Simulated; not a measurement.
# Monolayer MgAl2S4: surface electronic structure

Wanted: the bands by layer, the work function or ionisation potential, and valence spectra of monolayer MgAl2S4.

Program: an electronic-structure code. Level of theory: DFT, PBEsol, plane-wave PAW, default files, scalar-relativistic. Results are calculated unless marked as measured.

## 1. The structure

The cell holds 7 atoms: 4 S, 2 Al and 1 Mg. Its edges and angles: a = 3.715 Å, b = 3.715 Å, c = 24.038 Å, α = 90.0°, β = 90.0°, γ = 120.0°. It derives from MgAl2S4. How the cell was made: sheets cut from a layered crystal; 1 sheet. Regions: L1, 1 atom (1 S); L2, 1 atom (1 Al); L3, 1 atom (1 S); mid, 1 atom (1 Mg); rest, 3 atoms (2 S and 1 Al). Vacuum lies along c.

As a file:

```cif
data_structure
_symmetry_space_group_name_H-M 'P 1'
_symmetry_Int_Tables_number 1
_cell_length_a 3.7152
_cell_length_b 3.7152
_cell_length_c 24.0384
_cell_angle_alpha 90.000
_cell_angle_beta 90.000
_cell_angle_gamma 120.000
_cell_volume 287.35
loop_
_atom_site_label
_atom_site_type_symbol
_atom_site_fract_x
_atom_site_fract_y
_atom_site_fract_z
_atom_site_occupancy
S1 S 0.66667 0.33333 0.68800 1
Al2 Al 0.33333 0.66667 0.64774 1
S3 S 0.33333 0.66667 0.55746 1
Mg4 Mg 0.66667 0.33333 0.50000 1
S5 S 0.00000 0.00000 0.44254 1
Al6 Al 0.00000 0.00000 0.35226 1
S7 S 0.66667 0.33333 0.31200 1
```

## 2. Relaxation

The cut or typed positions aren't at rest, and spectra shift with geometry, so the relaxation comes first. A dispersion term is on.

input.yaml

```yaml
crystal:
  lattice:
    - [3.71523186, 0.0, 0.0]
    - [-1.85761593, 3.217485172, 0.0]
    - [0.0, 0.0, 24.0383722454]
  atoms:
    - { symbol: S, position: [0.666666667, 0.333333333, 0.687998841] }
    - { symbol: Al, position: [0.333333333, 0.666666667, 0.647743261] }
    - { symbol: S, position: [0.333333333, 0.666666667, 0.557456132] }
    - { symbol: Mg, position: [0.666666667, 0.333333333, 0.5] }
    - { symbol: S, position: [0.0, 0.0, 0.442543868] }
    - { symbol: Al, position: [0.0, 0.0, 0.352256739] }
    - { symbol: S, position: [0.666666667, 0.333333333, 0.312001159] }
kpoints:
  mp_grid: { grid: [6, 6, 1] }
scf:
  occupations: { method: fermi_dirac, width: 0.02 }
  n_extra_bands: 8
hamiltonian:
  xc: pbesol
  pseudopotentials: { kind: paw }
  dispersion: d3bj
output:
  forces: true
  write_potential: true
  volumetric_format: []
relax:
  f_tol: 0.03
  max_steps: 45
  cell: { fix: [c, alpha, beta] }
```

The run is started by

```bash
> dft run input.yaml --threads 2 --pin off --max-ram 4096MiB --backend cpu --events-out ev --progress --plain --runs-dir out
```

Numbers of over 12 decimals in the logs are rounded to 6 here.

The program printed:

```text
scf.n_extra_bands = 8 over 20 filled bands (N_el = 40.0): the run solves 28 bands
Engine: dft, aarch64-unknown-linux-gnu
Pseudopotentials: kind: paw
Pseudopotential: S, paw, valence charge 6, recommended cutoff 420 eV (normal), S.paw
Pseudopotential: Al, paw, valence charge 3, recommended cutoff 420 eV (normal), Al.paw
Pseudopotential: Mg, paw, valence charge 10, recommended cutoff 420 eV (normal), Mg.paw
Functional definition: PBEsol
  exchange = pbesol_x
  correlation = pbesol_c
Crystal: 7 atoms, lattice volume = 287.348 Å³
Basis set: ecut = 420 eV, 5649 PW (Γ), exchange–correlation on 50×50×324 points (8 copies of the dense FFT grid, shifted against one another)
Bands: 28, of which v1, the nominal top of the filled ones, is band 20 counted from 1 (19 counted from 0)
Symmetry: 12 space group operations
Space group: P-3m1 (ITA 164), of the structure as read, at distance tolerance 6.6e-5 Å
k-points: 7 of 36
Non-local potential: S, projectors of the file, l = 0: 2, l = 1: 2, l = 2: 2
Non-local potential: Al, projectors of the file, l = 0: 2, l = 1: 2, l = 2: 1
Non-local potential: Mg, projectors of the file, l = 0: 3, l = 1: 2, l = 2: 1
PAW form: soft (Blöchl's): semilocal exchange-correlation on the pseudo side does not see the compensation charge
PAW frozen core: S, regenerated for the run's functional, and the local potential with it (the file was generated under x = pbe(κ = 0.804, μ = 0.219515), c = pbe(β = 0.066725))
PAW frozen core: Al, regenerated for the run's functional, and the local potential with it (the file was generated under x = pbe(κ = 0.804, μ = 0.219515), c = pbe(β = 0.066725))
PAW frozen core: Mg, regenerated for the run's functional, and the local potential with it (the file was generated under x = pbe(κ = 0.804, μ = 0.219515), c = pbe(β = 0.066725))
PAW one-centre angular grid: S, 110 points (default); XC on 64 Gauss nodes
PAW one-centre angular grid: Al, 110 points (default); XC on 64 Gauss nodes
PAW one-centre angular grid: Mg, 110 points (default); XC on 64 Gauss nodes
Initial density: superposition of atomic densities (neutral atoms: chi_scale 0, normalization atom), corrected by the library's trained network
Initial wavefunctions: pseudopotential atomic-orbital guess
Functional: x = pbesol(κ = 0.804, μ = 0.123457), c = pbesol(β = 0.046)
SCF iter   1: F=—  HF=-6510.330140 eV  |F-HF|=—  |Δ(HF+E_count)|=         —  Δρ=2.67e-3  dr2=3.40e-2  ethr=1.77e-3  ⟨swp⟩=10.6  Hψ=1252  notcnv=0  defer=1
preconditioner: auto → Resta (q_TF=auto, 1.964 Å⁻¹)  ε∞=2.6  [insulator: Δε(μ)=1.926 eV  Ē_g=9.874 eV  σ=0.020 eV  W_gap=1.00  n_scr=20 (ndim 8)  ℏωp=12.4 eV  f_vac=0.480  D(μ)=0.00/eV (n_scr^D=0)  ε∞_Penn≈2.6  vacuum switching on, ρ_ref=7.1e-3 e/Å³]
SCF iter   2: F=—  HF=-6510.321828 eV  |F-HF|=—  |Δ(HF+E_count)|=   8.31e-3  Δρ=1.01e-3  dr2=3.77e-3  ethr=8.50e-5  ⟨swp⟩=2.6  Hψ=371  notcnv=0  defer=23
SCF iter   3: F=—  HF=-6510.322006 eV  |F-HF|=—  |Δ(HF+E_count)|=   1.78e-4  Δρ=2.83e-4  dr2=2.42e-4  ethr=9.41e-6  ⟨swp⟩=2.6  Hψ=316  notcnv=0  defer=23
SCF iter   4: F=—  HF=-6510.322236 eV  |F-HF|=—  |Δ(HF+E_count)|=   2.30e-4  Δρ=7.04e-5  dr2=3.44e-5  ethr=6.04e-7  ⟨swp⟩=2.9  Hψ=290  notcnv=0  defer=23
SCF iter   5: F=—  HF=-6510.322229 eV  |F-HF|=—  |Δ(HF+E_count)|=   7.82e-6  Δρ=2.18e-5  dr2=1.20e-6  ethr=8.60e-8  ⟨swp⟩=2.3  Hψ=275  notcnv=0  defer=23
SCF iter   6: F=—  HF=-6510.322230 eV  |F-HF|=—  |Δ(HF+E_count)|=   1.66e-6  Δρ=6.24e-6  dr2=2.10e-7  ethr=2.50e-10  ⟨swp⟩=10.0  Hψ=1386  notcnv=0
SCF iter   7: F=-6510.322230 eV  HF=-6510.322230 eV  |F-HF|=6.41e-8  |Δ(HF+E_count)|=   1.36e-7  Δρ=2.44e-6  dr2=8.55e-8  ethr=2.50e-10  ⟨swp⟩=9.4  Hψ=1233  notcnv=0
SCF 1 converged in 7 iterations: F = -6510.322230 eV  dr2 = 8.55e-8
  greatest PAW one-centre occupation: 1.000 electrons in one spin orbital (limit 2), on the Mg atom at site 3 (counted from 0), in its partial waves of l = 0
relax step   1: F+E_penalty+E_count = -6510.32223032 eV  Δ(F+E_penalty+E_count) = +0.000e0 eV  max|allowed force component| = 1.540e-1 eV/Å  Δτ_max = 0.0000 Å  P = -1.574 GPa  Ω = 287.348 Å³  fix = [c, alpha, beta]  reactions: c -1.242 GPa  (7 SCF iters, dr2 threshold 1.00e-7 eV, accepted)
Crystal: 7 atoms, lattice volume = 278.098 Å³
Basis set: ecut = 420 eV, 5361 PW (Γ), exchange–correlation on 50×50×324 points (8 copies of the dense FFT grid, shifted against one another)
Initial density: handed on by an earlier stage of this run
Initial wavefunctions: those handed on with the density
iter 1 solved again at ethr=4.76e-5 eV; its pass at ethr=3.10e-3 eV (dr2=1.90e-2 eV) is discarded
SCF iter   1: F=—  HF=-6510.394248 eV  |F-HF|=—  |Δ(HF+E_count)|=         —  Δρ=1.95e-3  dr2=1.95e-2  ethr=4.76e-5  ⟨swp⟩=3.4  Hψ=1289  notcnv=0
preconditioner: auto → none  [insulator: Δε(μ)=2.031 eV  Ē_g=10.061 eV  σ=0.020 eV  W_gap=1.00  n_scr=14 (ndim 8)  ℏωp=12.6 eV  f_vac=0.481  D(μ)=0.00/eV (n_scr^D=0)  ε∞_Penn≈2.6]
SCF iter   2: F=—  HF=-6510.392163 eV  |F-HF|=—  |Δ(HF+E_count)|=   2.08e-3  Δρ=9.57e-4  dr2=1.81e-2  ethr=4.76e-5  ⟨swp⟩=3.4  Hψ=383  notcnv=0
SCF iter   3: F=—  HF=-6510.389753 eV  |F-HF|=—  |Δ(HF+E_count)|=   2.41e-3  Δρ=8.14e-4  dr2=5.74e-3  ethr=4.51e-5  ⟨swp⟩=3.7  Hψ=364  notcnv=0
SCF iter   4: F=—  HF=-6510.388922 eV  |F-HF|=—  |Δ(HF+E_count)|=   8.31e-4  Δρ=3.66e-4  dr2=9.46e-4  ethr=1.44e-5  ⟨swp⟩=1.0  Hψ=252  notcnv=0  defer=4
SCF iter   5: F=—  HF=-6510.388758 eV  |F-HF|=—  |Δ(HF+E_count)|=   1.64e-4  Δρ=1.25e-4  dr2=5.43e-5  ethr=2.36e-6  ⟨swp⟩=2.0  Hψ=238  notcnv=0  defer=4
SCF iter   6: F=—  HF=-6510.388656 eV  |F-HF|=—  |Δ(HF+E_count)|=   1.02e-4  Δρ=3.50e-5  dr2=2.15e-6  ethr=1.36e-7  ⟨swp⟩=2.1  Hψ=259  notcnv=0  defer=4
SCF iter   7: F=-6510.388656 eV  HF=-6510.388656 eV  |F-HF|=1.79e-8  |Δ(HF+E_count)|=   5.53e-7  Δρ=5.96e-6  dr2=6.23e-8  ethr=1.75e-9  ⟨swp⟩=10.6  Hψ=1382  notcnv=0
SCF 2 converged in 7 iterations: F = -6510.388656 eV  dr2 = 6.23e-8
relax step   2: F+E_penalty+E_count = -6510.38865636 eV  Δ(F+E_penalty+E_count) = -6.643e-2 eV  max|allowed force component| = 1.504e-1 eV/Å  Δτ_max = 0.0347 Å  P = -0.406 GPa  Ω = 278.098 Å³  energy of the carried Pulay correction = +4.163e-4 eV  fix = [c, alpha, beta]  reactions: c -0.378 GPa  (7 SCF iters, dr2 threshold 7.00e-7 eV, accepted)
Crystal: 7 atoms, lattice volume = 275.866 Å³
Basis set: ecut = 420 eV, 5313 PW (Γ), exchange–correlation on 50×50×324 points (8 copies of the dense FFT grid, shifted against one another)
iter 1 solved again at ethr=8.20e-6 eV; its pass at ethr=3.10e-3 eV (dr2=3.28e-3 eV) is discarded
SCF iter   1: F=—  HF=-6510.394201 eV  |F-HF|=—  |Δ(HF+E_count)|=         —  Δρ=6.19e-4  dr2=3.27e-3  ethr=8.20e-6  ⟨swp⟩=3.1  Hψ=1150  notcnv=0
preconditioner: auto → none  [insulator: Δε(μ)=1.989 eV  Ē_g=10.106 eV  σ=0.020 eV  W_gap=1.00  n_scr=14 (ndim 8)  ℏωp=12.6 eV  f_vac=0.482  D(μ)=0.00/eV (n_scr^D=0)  ε∞_Penn≈2.6]
SCF iter   2: F=—  HF=-6510.394095 eV  |F-HF|=—  |Δ(HF+E_count)|=   1.06e-4  Δρ=4.43e-4  dr2=3.62e-3  ethr=8.18e-6  ⟨swp⟩=3.0  Hψ=373  notcnv=0
SCF iter   3: F=—  HF=-6510.393429 eV  |F-HF|=—  |Δ(HF+E_count)|=   6.66e-4  Δρ=2.11e-4  dr2=3.03e-4  ethr=8.18e-6  ⟨swp⟩=3.0  Hψ=323  notcnv=0
SCF iter   4: F=—  HF=-6510.393309 eV  |F-HF|=—  |Δ(HF+E_count)|=   1.20e-4  Δρ=1.17e-4  dr2=4.79e-5  ethr=7.57e-7  ⟨swp⟩=2.1  Hψ=238  notcnv=0
SCF iter   5: F=—  HF=-6510.393300 eV  |F-HF|=—  |Δ(HF+E_count)|=   8.80e-6  Δρ=3.71e-5  dr2=2.20e-6  ethr=1.20e-7  ⟨swp⟩=2.0  Hψ=268  notcnv=0
SCF iter   6: F=-6510.393300 eV  HF=-6510.393300 eV  |F-HF|=9.69e-9  |Δ(HF+E_count)|=   9.91e-8  Δρ=7.93e-6  dr2=1.07e-7  ethr=1.75e-9  ⟨swp⟩=10.7  Hψ=1368  notcnv=0
SCF 3 converged in 6 iterations: F = -6510.393300 eV  dr2 = 1.07e-7
relax step   3: F+E_penalty+E_count = -6510.39330017 eV  Δ(F+E_penalty+E_count) = -4.644e-3 eV  max|allowed force component| = 3.771e-2 eV/Å  Δτ_max = 0.0170 Å  P = +0.066 GPa  Ω = 275.866 Å³  energy of the carried Pulay correction = +5.188e-4 eV  fix = [c, alpha, beta]  reactions: c +0.065 GPa  (6 SCF iters, dr2 threshold 7.00e-7 eV, accepted)
[...]
relax step   4: F+E_penalty+E_count = -6510.39352791 eV  Δ(F+E_penalty+E_count) = -2.277e-4 eV  max|allowed force component| = 3.688e-3 eV/Å  Δτ_max = 0.0026 Å  P = -0.002 GPa  Ω = 276.143 Å³  energy of the carried Pulay correction = +5.060e-4 eV  fix = [c, alpha, beta]  reactions: c -0.006 GPa  (5 SCF iters, dr2 threshold 8.89e-8 eV, accepted)
Initial wavefunctions: pseudopotential atomic-orbital guess (no wavefunctions were taken with the density)
iter 1 solved again at ethr=9.51e-7 eV; its pass at ethr=3.10e-3 eV (dr2=3.81e-4 eV) is discarded
SCF iter   1: F=—  HF=-6510.393217 eV  |F-HF|=—  |Δ(HF+E_count)|=         —  Δρ=1.15e-5  dr2=7.98e-8  ethr=9.51e-7  ⟨swp⟩=3.7  Hψ=1814  notcnv=0
eigensolver tolerance schedule: the retry pair's looser diagonalisation over-reported the residual by 4765.53 of it (diagonalisation noise at an unbounded share of the residual, at the tolerance the schedule requests for it); recorded, not acted on — ethr = c·dr2/N_el stays at c = 1.0e-1
preconditioner: auto → none  [insulator: Δε(μ)=1.974 eV  Ē_g=10.087 eV  σ=0.020 eV  W_gap=1.00  n_scr=14 (ndim 8)  ℏωp=12.6 eV  f_vac=0.482  D(μ)=0.00/eV (n_scr^D=0)  ε∞_Penn≈2.6]
SCF iter   2: F=—  HF=-6510.393141 eV  |F-HF|=—  |Δ(HF+E_count)|=   7.61e-5  Δρ=5.81e-6  dr2=4.56e-8  ethr=2.00e-10  ⟨swp⟩=3.7  Hψ=471  notcnv=0
SCF iter   3: F=—  HF=-6510.393141 eV  |F-HF|=—  |Δ(HF+E_count)|=   7.35e-8  Δρ=3.18e-6  dr2=1.20e-7  ethr=1.14e-10  ⟨swp⟩=2.0  Hψ=274  notcnv=0
SCF iter   4: F=—  HF=-6510.393141 eV  |F-HF|=—  |Δ(HF+E_count)|=   7.14e-9  Δρ=6.59e-7  dr2=1.76e-9  ethr=1.14e-10  ⟨swp⟩=2.1  Hψ=263  notcnv=0
SCF iter   5: F=—  HF=-6510.393141 eV  |F-HF|=—  |Δ(HF+E_count)|=  2.58e-10  Δρ=2.66e-7  dr2=1.23e-10  ethr=4.41e-12  ⟨swp⟩=2.0  Hψ=275  notcnv=0
SCF iter   6: F=-6510.393141 eV  HF=-6510.393141 eV  |F-HF|=1.91e-11  |Δ(HF+E_count)|=  6.64e-11  Δρ=1.02e-7  dr2=2.30e-11  ethr=1.00e-12  ⟨swp⟩=8.1  Hψ=1064  notcnv=0
SCF 5 converged in 6 iterations: F = -6510.393141 eV  dr2 = 2.30e-11
relax step   5: F+E_penalty+E_count = -6510.39314122 eV  Δ(F+E_penalty+E_count) = +3.867e-4 eV  max|allowed force component| = 3.563e-3 eV/Å  Δτ_max = 0.0000 Å  P = -0.004 GPa  Ω = 276.143 Å³  fix = [c, alpha, beta]  reactions: c -0.007 GPa  stress off target by 2.80e-3 GPa on what of the cell is left free  SCF on the basis re-selected at this cell (its energy is not comparable with the rows above)  (6 SCF iters)
basis re-selected at this cell: Δ(F+E_penalty+E_count) = +3.867e-4 eV, ΔP = -0.002 GPa vs the last step (what re-selecting the basis moved, of the pressure what is left beyond the Pulay correction that the steps carried, after the strain that the cell walked since its last selection, with what the two solves' SCF thresholds leave and, on support functions, any second-order correction that the steps lacked; it is no m [...]
SCF converged after 6 iterations
Free energy (F): -6510.393141 eV
Harris-Foulkes:  -6510.393141 eV  (|F-HF|=1.91e-11)
Internal energy: -6510.393141 eV  (E = F + TS)
E sigma→0 (E₀):  -6510.393141 eV
Fermi energy:    1.077123 eV
--- Per-component energies (eV) ---
  E_band       = -565.990860
  E_kinetic    = 555.838150
  E_local      = -19125.619395  (includes V_loc(G=0)·N_el)
  E_nonlocal   = 230.316213
  E_hartree    = 9138.033634
  E_xc         = -494.902845
  E_vxc        = -448.832535  (∫ρ·V_xc dr)
  E_paw        = -3527.549051  (= ΣΔE_a)
  E_vpaw       = -53.760712  (= ΣTr[D̂ρ^β])
  E_aug_tail   = 0.000003  (compensation charges beyond the density's cutoff)
  E_ewald      = 6714.645517
  E_disp       = -1.500305  (pairwise vdW)
  E_core_change = 0.344938  (= ΣΔE_core)
  E_smearing   = -0.000000  (= −TS)
  E_closure    = 0.000000  (closes the sum)
  Σ components = -6510.393141   (vs F -6510.393141, Δ=0.00e0)
--- Forces (eV/Å), atoms counted from 1 ---
  atom   1  S      0.00000000     0.00000000    -0.00008709
  atom   2  Al    -0.00000000    -0.00000000    -0.00102860
  atom   3  S      0.00000000    -0.00000000     0.00356274
  atom   4  Mg     0.00000000    -0.00000000     0.00000000
  atom   5  S      0.00000000     0.00000000    -0.00356274
  atom   6  Al     0.00000000     0.00000000     0.00102860
  atom   7  S     -0.00000000    -0.00000000     0.00008709
  max |Σ_I F_I| component: 1.85e-17 eV/Å
--- Stress (GPa, compression-positive) ---
       -0.002796      -0.000000      -0.000000
       -0.000000      -0.002796      -0.000000
        0.000000      -0.000000      -0.007243
  P = ⅓ Tr σ = -0.0043 GPa (-0.043 kbar)
--- Band table (eV; the first three rows and the last of 7) ---
  k-point 0: bands = [... 16 lower, -0.3549, -0.3549, 0.0942, 0.0942, 2.3717, 2.6146, 4.4941, 4.7975, ... 4 higher]
  k-point 1: bands = [... 16 lower, -1.3385, -0.7874, -0.6405, -0.0237, 3.2337, 3.3972, 4.3389, 4.5841, ... 4 higher]
  k-point 2: bands = [... 16 lower, -2.0934, -1.5585, -1.0907, -0.3090, 2.5307, 2.5743, 3.7727, 4.3174, ... 4 higher]
  k-point 6: bands = [... 16 lower, -2.2916, -1.9060, -1.9060, -1.5854, 3.4912, 3.4912, 4.6845, 4.6845, ... 4 higher]
--- Relaxed structure (4 steps of the walk, 4 accepted, 1 SCFs on fresh bases) ---
  F+E_penalty+E_count = -6510.39314122 eV   max|allowed force component| = 3.563e-3 eV/Å   (the final SCF, on the basis selected at the relaxed cell)
  cell:  # Å, volume = 276.1432 Å³
    - [3.642079, 0, 0]
    - [-1.821040, 3.154133, 0]
    - [0, 0, 24.0383722454]
  atoms:
    - { symbol: S, position: [0.666667, 0.333333, 0.687164] }
    - { symbol: Al, position: [0.333333, 0.666667, 0.646219] }
    - { symbol: S, position: [0.333333, 0.666667, 0.556660] }
    - { symbol: Mg, position: [0.666667, 0.333333, 0.5] }
    - { symbol: S, position: [-5.890449506312171e-17, -2.114710522418528e-17, 0.443340] }
    - { symbol: Al, position: [-5.83815965776018e-17, -2.114710522418528e-17, 0.353781] }
    - { symbol: S, position: [0.666667, 0.333333, 0.312836] }
```

Elapsed: 8.4 s, on 2 threads of Arm Neoverse V2, shared host; peak memory 0.5 GiB.

Step by step:

| step | energy less that of the first step (eV) | largest force component (eV/Å) | pressure (GPa) | volume (Å³) |
| --- | --- | --- | --- | --- |
| 1 | 0.0000 | 0.1540 | -1.57 | 287.35 |
| 2 | -0.0664 | 0.1504 | -0.41 | 278.10 |
| 3 | -0.0711 | 0.0377 | 0.07 | 275.87 |
| 4 | -0.0713 | 0.0037 | 0.00 | 276.14 |
| 5* | -0.0709 | 0.0036 | 0.00 | 276.14 |

Relaxation steps marked * repeat the geometry before them on a plane-wave basis chosen anew for their cell, so energy and pressure can jump there.

The run keeps the 12 symmetry operations that it works with, so distortions that break them were not tested.

| cell as run | before | after | change |
| --- | --- | --- | --- |
| a (Å) | 3.715 | 3.642 | -2.0 % |
| b (Å) | 3.715 | 3.642 | -2.0 % |

The atoms that moved most (Å, along periodic axes as changes of fractional coordinates times the final cell, across vacuum about the mean position):

| atom | dx | dy | dz | length |
| --- | --- | --- | --- | --- |
| Al6 | 0.000 | 0.000 | 0.037 | 0.037 |
| Al2 | 0.000 | 0.000 | -0.037 | 0.037 |
| S1 | 0.000 | 0.000 | -0.020 | 0.020 |
| S7 | 0.000 | 0.000 | 0.020 | 0.020 |
| S3 | 0.000 | 0.000 | -0.019 | 0.019 |
| S5 | 0.000 | 0.000 | 0.019 | 0.019 |

The relaxed structure:

```cif
data_structure
_symmetry_space_group_name_H-M 'P 1'
_symmetry_Int_Tables_number 1
_cell_length_a 3.6421
_cell_length_b 3.6421
_cell_length_c 24.0384
_cell_angle_alpha 90.000
_cell_angle_beta 90.000
_cell_angle_gamma 120.000
_cell_volume 276.14
loop_
_atom_site_label
_atom_site_type_symbol
_atom_site_fract_x
_atom_site_fract_y
_atom_site_fract_z
_atom_site_occupancy
S1 S 0.66667 0.33333 0.68716 1
Al2 Al 0.33333 0.66667 0.64622 1
S3 S 0.33333 0.66667 0.55666 1
Mg4 Mg 0.66667 0.33333 0.50000 1
S5 S 0.00000 0.00000 0.44334 1
Al6 Al 0.00000 0.00000 0.35378 1
S7 S 0.66667 0.33333 0.31284 1
```

Numbers from this step:

| Quantity | Value |
| --- | --- |
| free energy | -6510.3931 eV |
| Fermi energy | 1.077 eV |
| symmetry operations | 12 |
| pressure | -0.004278 GPa |
| gap on the k-mesh | 1.974 eV |
| ionisation potential, upper face | 5.299 eV |
| upper vacuum level less the lowest empty level (Kohn–Sham affinity) | 3.325 eV |
| ionisation potential, lower face | 5.299 eV |

The relaxation ends with a largest force component of 0.0036 eV/Å.

(Continued in part 2 of 3.)

[Logs are printed without paths, hosts, clocks, repeated set-up lines and the standing remarks that a program may print on its own settings, such as how far it seeks lower states.]

[Hosts, paths, dates, database ids (printed as entryN), source tags and the programs' standing remarks are cut or masked in the printed files.]

[Maps of the electrostatic potential energy from the program leave out the sawtooth potential of an applied field or a dipole correction, so their vacuum need not be flat; work functions include it.]
